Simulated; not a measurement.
# The substitutional impurity Te_O in SrO (Fm-3m) at charge 0, part 2 of 2

How does the lattice of SrO (Fm-3m) respond to Te_O at charge 0, and which states lie at the filling edge? The model is a cell of 54 host atoms with 1 O taken out and 1 Te put in.

Plane-wave PAW DFT, r2SCAN; relaxation and single points of a defect supercell.

So far: The starting structure; Relaxing the atoms, r2SCAN.

### 3. Single point on the relaxed structure

Level of this step: plane-wave PAW DFT, r2SCAN; single point of a neutral defect supercell on the structure relaxed with r2SCAN; PAW set soft_1.

The relaxed structure is kept and the sampling changed to a 2×2×2 shifted mesh. This run also reports how far each state near the gap is spread.

The sampling is now a 2×2×2 shifted mesh.

q0.point/input.yaml

```yaml
crystal:
  checkpoint: "../q0.relax.run"
  host: checkpoint
basis:
  ecutwfc: 500
  xc_grid: 2
hamiltonian:
  xc: r2scan
  pseudopotentials: { kind: paw, paw: { folder: soft_1 } }
kpoints:
  mp_grid: { grid: [2, 2, 2], shift: [0.5, 0.5, 0.5] }
scf:
  occupations: { method: fermi_dirac, width: 0.01 }
  max_iter: 100
output:
  forces: true
  eigenvalues: true
  charged_corrections:
    epsilon: 3.86
    static_epsilon: 21.43
    defect_position: [0.666667, 0.666667, 0.333333]
  eigenstates: { localisation: true }
  populations: true
  band_densities: [{ bands: [v1, v1] }, { bands: [c1, c1] }]
  write_density: true
  write_potential: true
  volumetric_format: npy
  elf: true
checkpoint:
  read: "../q0.relax.run"
  write: "../q0.point.run"
  compress: false
  write_wavefunctions: false
  write_every: 100000
```

Run with:

```sh
$ dft run input.yaml --threads 4 --pin off --max-ram 15073MiB --backend cpu --events-out ev --progress --plain --runs-dir out
```

Numbers of over 12 decimals in the logs are rounded to 6 here.

Output:

```text
[...]
crystal.checkpoint: the structure is that of <dir>, a `relax` run, at its step 6: its result, under r2scan at a charge of 0 e; 54 atoms read, 0 with a starting moment; crystal.structure_sha256 for this input is
[...]
Crystal: 54 atoms, lattice volume = 927.516 Å³
Basis set: ecut = 500 eV, 23505 PW (Γ), exchange–correlation on 160×160×160 points (8 copies of the dense FFT grid, shifted against one another)
Bands: 275, of which v1, the nominal top of the filled ones, is band 221 counted from 1 (220 counted from 0)
Symmetry: 1 space group operations
[...]
k-points: 4 of 8 (time reversal used)
[...]
SCF iter   1: F=—  HF=-117853.374631 eV  |F-HF|=—  |Δ(HF+E_count)|=         —  Δρ=6.62e-4  dr2=4.37e-3  dr2_τ=2.22e-4  ethr=6.04e-7  ⟨swp⟩=13.5  Hψ=11673  notcnv=0  defer=3
eigensolver tolerance schedule calibrated: the retry pair's looser diagonalisation under-reported the residual by θ = 0.39 (0.10/decade); [...]
[...]
SCF iter   2: F=—  HF=-117853.373755 eV  |F-HF|=—  |Δ(HF+E_count)|=   8.76e-4  Δρ=3.24e-4  dr2=5.17e-4  dr2_τ=1.67e-4  ethr=6.04e-7  ⟨swp⟩=2.0  Hψ=2034  notcnv=0  defer=52
[...]
SCF iter   6: F=-117853.375427 eV  HF=-117853.375427 eV  |F-HF|=1.99e-8  |Δ(HF+E_count)|=   1.79e-7  Δρ=3.04e-6  dr2=6.72e-8  dr2_τ=1.04e-8  ethr=2.05e-11  ⟨swp⟩=18.0  Hψ=11638  notcnv=0
SCF 1 converged in 6 iterations: F = -117853.375427 eV  dr2 = 6.72e-8
[...]
SCF converged after 6 iterations
Free energy (F): -117853.375427 eV
[...]
Internal energy: -117853.375427 eV  (E = F + TS)
E sigma→0 (E₀):  -117853.375427 eV
Fermi energy:    10.100848 eV
[...]
--- Forces (eV/Å), atoms counted from 1 ---
  atom   1  Sr    -0.01708290    -0.01845880     0.00229841
  atom   2  O     -0.00827719    -0.00832651    -0.00383841
  [... 13 atoms left out ...]
  atom  16  O      0.00431974     0.00274922     0.00740442
  [... 10 atoms left out ...]
  atom  27  Sr    -0.00606674     0.00601945    -0.00207854
  [... 3 atoms left out ...]
  atom  31  Sr    -0.00696116    -0.00564919    -0.01704996
  [... 1 atom left out ...]
  atom  33  Sr     0.00476438    -0.00103091     0.00465406
  [... 6 atoms left out ...]
  atom  40  O      0.00056308     0.00199060     0.00356868
  [... 2 atoms left out ...]
  atom  43  Sr    -0.00365443     0.00153525    -0.00786465
  [... 1 atom left out ...]
  atom  45  Sr     0.00877319     0.00615735     0.00439418
  [... 3 atoms left out ...]
  atom  49  Sr     0.00773943     0.01005625     0.00399722
  [... 2 atoms left out ...]
  atom  52  Te    -0.00566396     0.00149586     0.00071926
  [... 1 atom left out ...]
  atom  54  O      0.00114097     0.00310625    -0.00112837
  max |Σ_I F_I| component: 9.35e-3 eV/Å
--- Band table (eV) ---
[...]
[... further k-points left out ...]
--- Löwdin populations: 54 sites ---
  site symbol       q [e]
     0     Sr      8.3295
     1      O      7.3882
  [... 13 atoms left out ...]
    15      O      7.3735
  [... 10 atoms left out ...]
    26     Sr      8.3405
  [... 3 atoms left out ...]
    30     Sr      8.3405
  [... 1 atom left out ...]
    32     Sr      8.3405
  [... 6 atoms left out ...]
    39      O      7.3735
  [... 2 atoms left out ...]
    42     Sr      8.3405
  [... 1 atom left out ...]
    44     Sr      8.3405
  [... 3 atoms left out ...]
    48     Sr      8.3405
  [... 2 atoms left out ...]
    51     Te     17.2966
  [... 1 atom left out ...]
    53      O      7.3735
  spilling = 0.017911 (of n_electrons = 442.000000)
--- Band densities, each state counted as filled ---
  window                                       electrons  max residual (eV)  cut levels
  bands: [v1, v1]                               2.000000             1.4e-9           1
  bands: [c1, c1]                               2.000000             2.6e-4           1
```

Elapsed: 2.3 min, on 4 threads of Arm Neoverse V1, shared host; peak memory 5.8 GiB.

Reading the cycles: dr2 is the Hartree energy of the density residual (eV), the measure of convergence; HF is the Harris–Foulkes estimate of the energy, which meets the free energy F at convergence.

Under r2SCAN at a 2×2×2 shifted mesh the largest force component on this structure is 0.02 eV/Å.

From eigenstates.tsv, first k-point; energies on the run's zero. The participation number counts the atoms that a state is spread over, of 54; bands count from 0.

| spin | band | energy (eV) | occupation | participation | largest share on | share |
| --- | --- | --- | --- | --- | --- | --- |
| both | 215 | 7.675 | 2.00 | 22.8 | O18 | 0.07 |
| both | 216 | 7.741 | 2.00 | 19.7 | O26 | 0.07 |
| both | 217 | 7.742 | 2.00 | 19.7 | O26 | 0.07 |
| both | 218 | 8.345 | 2.00 | 4.5 | Te52 | 0.46 |
| both | 219 | 8.416 | 2.00 | 4.7 | Te52 | 0.44 |
| both | 220 | 8.417 | 2.00 | 4.7 | Te52 | 0.44 |
| both | 221 | 11.977 | 0.00 | 48.4 | Sr27 | 0.03 |
| both | 222 | 11.977 | 0.00 | 48.4 | Sr31 | 0.03 |
| both | 223 | 12.130 | 0.00 | 47.0 | Te52 | 0.04 |
| both | 224 | 12.448 | 0.00 | 46.2 | Sr31 | 0.04 |
| both | 225 | 12.448 | 0.00 | 46.2 | Sr49 | 0.04 |

Under r2SCAN at the first k-point of a 2×2×2 shifted mesh, the highest filled state is spread over 5 of 54 atoms, and the lowest empty one, 3.56 eV above it, is spread over 48 of 54 atoms.

Löwdin populations of the atoms near the centre, and their excess over far atoms of the same element, which can also hold differences between inequivalent host sites (the log counts sites from 0):

| atom | distance from the centre (Å) | electrons | excess |
| --- | --- | --- | --- |
| Te52 | 0.00 | 17.297 | - |
| Sr45 | 2.87 | 8.340 | 0.012 |
| Sr49 | 2.87 | 8.340 | 0.012 |
| Sr33 | 2.87 | 8.340 | 0.012 |
| Sr43 | 2.88 | 8.340 | 0.012 |
| Sr31 | 2.88 | 8.340 | 0.012 |
| Sr27 | 2.88 | 8.340 | 0.012 |
| O16 | 3.71 | 7.373 | -0.006 |

Smooth density of the highest filled band in the ac plane at fractional y = 0.667, through the centre, with atoms of O and Te within 0.45 Å of it.

Values in units of 1e-2 Å⁻³, 13 rows by 16 columns, each cell a mean:
```
4.2 1.8 0.2 0.0 0.0 0.0 0.0 0.0 0.0 0.1 1.2 0.5 0.0 0.0 0.0 0.2
0.3 0.5 0.2 0.0 0.0 0.0 0.0 0.0 0.0 0.0 0.1 0.1 0.0 0.0 0.0 0.0
0.0 0.0 0.1 0.3 0.4 0.1 0.0 0.0 0.0 0.1 0.1 0.1 0.0 0.0 0.0 0.0
0.0 0.0 0.0 0.4 3.6 1.8 0.1 0.0 0.0 0.1 1.0 0.5 0.0 0.0 0.0 0.0
0.0 0.0 0.0 0.0 0.5 4.9 2.4 0.1 0.0 0.1 1.5 0.7 0.0 0.0 0.0 0.0
0.0 0.0 0.0 0.0 0.0 0.3 0.5 0.1 0.4 0.3 0.1 0.1 0.0 0.0 0.0 0.0
0.0 0.0 0.0 0.0 0.0 0.0 0.1 0.7 2.9 4.0 1.8 0.2 0.0 0.0 0.0 0.0
0.2 0.1 0.0 0.1 0.1 0.2 0.1 0.9 5.0 8.9 4.7 1.0 0.3 0.0 0.1 0.1
1.7 0.5 0.1 0.1 1.0 1.9 0.6 0.2 1.7 3.5 8.5 4.5 2.8 0.7 0.1 1.3
0.2 0.1 0.1 0.0 0.2 0.2 0.1 0.0 0.1 0.6 1.8 7.0 8.3 2.7 0.3 0.1
0.0 0.0 0.0 0.0 0.0 0.0 0.0 0.0 0.0 0.1 0.8 3.3 4.7 2.1 0.3 0.0
0.1 0.0 0.0 0.0 0.0 0.0 0.0 0.0 0.0 0.0 0.1 0.2 0.6 0.3 0.1 0.4
1.9 0.1 0.0 0.0 0.0 0.0 0.0 0.0 0.0 0.1 1.3 0.7 0.0 0.0 0.4 4.9
```
Columns run along a (10.9 Å), rows up along c (10.9 Å). Atoms in or near the plane, at fractional coordinates: O at (0.01, 0.99), O at (0.01, 0.33), O at (0.00, 0.67), O at (0.33, 0.00), O at (0.33, 0.33), O at (0.33, 0.67), O at (0.67, 0.99), Te at (0.67, 0.33), O at (0.67, 0.67).

Smooth density of the lowest empty band in the ac plane at fractional y = 0.667, through the centre, with atoms of O and Te within 0.45 Å of it.

Values in units of 1e-3 Å⁻³, 13 rows by 16 columns, each cell a mean:
```
0.9 0.6 1.7 2.1 1.1 1.1 0.7 1.3 2.2 1.4 1.3 0.9 1.1 2.8 2.4 1.1
1.3 1.3 1.9 2.8 2.2 1.4 1.3 1.7 2.5 2.5 1.5 1.1 1.4 2.8 3.8 2.4
1.8 2.6 2.5 1.7 1.3 1.7 3.1 3.6 2.1 1.3 1.3 1.9 2.6 2.1 1.7 1.5
1.1 1.6 2.3 1.1 0.5 1.0 1.6 3.2 2.2 0.7 1.1 1.1 2.0 2.1 0.9 0.6
1.4 0.6 1.9 2.0 1.0 1.1 0.5 1.5 2.3 1.0 1.6 1.2 1.1 2.2 1.4 1.0
1.0 0.9 2.0 3.8 2.7 1.1 0.8 1.5 2.9 2.6 1.2 0.7 1.2 3.0 3.5 1.7
2.0 2.3 2.2 2.5 2.7 2.2 2.5 2.6 2.5 2.6 2.3 2.0 2.1 2.4 2.7 2.2
1.1 2.1 2.4 1.1 0.7 0.9 1.8 3.0 2.4 1.0 1.0 1.6 2.3 1.9 0.9 0.8
1.9 0.9 1.7 1.3 1.0 2.1 0.8 1.6 2.2 1.1 2.2 1.3 1.7 2.1 1.0 1.3
0.8 0.7 1.6 2.4 1.4 0.9 0.7 1.2 2.2 2.0 1.2 0.9 1.5 2.8 2.5 1.1
2.2 2.5 2.2 2.4 2.3 1.9 2.3 2.4 2.3 2.2 2.1 2.4 2.5 2.5 2.8 2.4
1.8 3.6 3.3 1.5 1.0 1.2 2.6 3.8 2.3 1.0 0.9 1.9 3.1 2.4 1.2 0.9
1.2 1.4 2.4 1.3 0.6 1.4 0.9 2.1 2.0 0.8 1.6 1.0 1.7 2.3 0.9 0.5
```
Columns run along a (10.9 Å), rows up along c (10.9 Å). Atoms in or near the plane, at fractional coordinates: O at (0.01, 0.99), O at (0.01, 0.33), O at (0.00, 0.67), O at (0.33, 0.00), O at (0.33, 0.33), O at (0.33, 0.67), O at (0.67, 0.99), Te at (0.67, 0.33), O at (0.67, 0.67).

ELF in the ac plane at fractional y = 0.667, through the centre, with atoms of O and Te within 0.45 Å of it. It is the smooth field of the valence electrons, not physical close to the nuclei.

Values, 13 rows by 16 columns, each cell a mean:
```
0.70 0.75 0.19 0.08 0.52 0.72 0.78 0.35 0.04 0.39 0.71 0.76 0.56 0.06 0.18 0.66
0.38 0.41 0.12 0.03 0.06 0.28 0.39 0.18 0.03 0.04 0.22 0.43 0.32 0.05 0.04 0.11
0.13 0.04 0.04 0.21 0.36 0.22 0.05 0.04 0.10 0.34 0.31 0.09 0.04 0.05 0.25 0.31
0.69 0.27 0.04 0.44 0.78 0.72 0.44 0.05 0.19 0.74 0.73 0.63 0.15 0.07 0.59 0.77
0.65 0.70 0.13 0.18 0.68 0.65 0.77 0.27 0.06 0.51 0.68 0.75 0.54 0.06 0.34 0.72
0.58 0.56 0.14 0.03 0.14 0.49 0.56 0.21 0.05 0.09 0.34 0.57 0.42 0.06 0.04 0.26
0.07 0.06 0.04 0.09 0.13 0.07 0.05 0.09 0.42 0.55 0.45 0.19 0.05 0.03 0.10 0.13
0.56 0.14 0.05 0.41 0.72 0.62 0.21 0.14 0.65 0.51 0.41 0.60 0.32 0.07 0.51 0.73
0.62 0.65 0.11 0.32 0.76 0.60 0.71 0.18 0.52 0.47 0.07 0.19 0.63 0.26 0.41 0.74
0.73 0.71 0.20 0.05 0.36 0.71 0.74 0.31 0.12 0.55 0.49 0.34 0.61 0.48 0.09 0.45
0.14 0.18 0.07 0.04 0.05 0.12 0.18 0.09 0.03 0.09 0.36 0.56 0.59 0.31 0.05 0.04
0.29 0.05 0.04 0.28 0.54 0.42 0.10 0.04 0.13 0.48 0.44 0.18 0.07 0.06 0.33 0.51
0.69 0.47 0.06 0.36 0.78 0.65 0.63 0.12 0.17 0.74 0.69 0.70 0.24 0.05 0.54 0.76
```
Columns run along a (10.9 Å), rows up along c (10.9 Å). Atoms in or near the plane, at fractional coordinates: O at (0.01, 0.99), O at (0.01, 0.33), O at (0.00, 0.67), O at (0.33, 0.00), O at (0.33, 0.33), O at (0.33, 0.67), O at (0.67, 0.99), Te at (0.67, 0.33), O at (0.67, 0.67).

From the caveats of place-levels on the r2SCAN run of this state at a 2×2×2 shifted mesh, each cut to its opening words:

- charge 0: its alignment with the host at atomic sites is doubtful: the cell is too small to show whether the defect's potential has decayed: take a larger one

### 4. Summary of results

```
charge                                                                 : 0
total moment                                                           : none, the run has no spin polarisation
energy gained in the first finished relaxation of this state as set up : 5.81 eV, from the randomly displaced start
largest displacement from the ideal sites                              : 0.30 Å
neighbours of Te52                                                     : Sr 2.87, Sr 2.87, Sr 2.87, Sr 2.88, Sr 2.88, Sr 2.88 Å
move of Te52 off its site                                              : 0.00 Å
highest filled state at the first k-point                              : spread over 5 of 54 atoms
lowest empty state at the first k-point                                : 3.56 eV above it, spread over 48 of 54 atoms
```

In words: At charge 0 the cell relaxes by 5.81 eV from its start (a figure that depends in part on that start) in its first finished relaxation; after the last one (r2SCAN) atoms stand up to 0.30 Å from the ideal sites; at the first k-point the highest filled state is spread over 5 of 54 atoms and the lowest empty one lies 3.56 eV above it. place-levels (r2SCAN) holds charge 0 at 0 μB, and puts (+1/0) at 0.30 eV and (0/−1) at 3.84 eV (with band filling) above the valence top, with a gap of 3.80 eV. The energy fell by 5.807 eV from the randomly displaced start; against the sites as typed, Sr27 ends farthest off, by 0.30 Å, once the mean shift is taken out. Limits: r2SCAN makes the gap too small and tends to spread out bound carriers; spin–orbit coupling, which can matter with heavy atoms, is left out.

[Logs are printed without paths, hosts, clocks, repeated set-up lines and the standing remarks that a program may print on its own settings, such as how far it seeks lower states.]

[Hosts, paths, dates, database ids (printed as entryN), source tags and the programs' standing remarks are cut or masked in the printed files.]

[A defect's name tells the site on which it was built; relaxed atoms can leave that site.]

[For some hosts the program warned that the k-mesh of the response run may be too coarse for force constants and the static dielectric constant; such warnings are not shown here.]
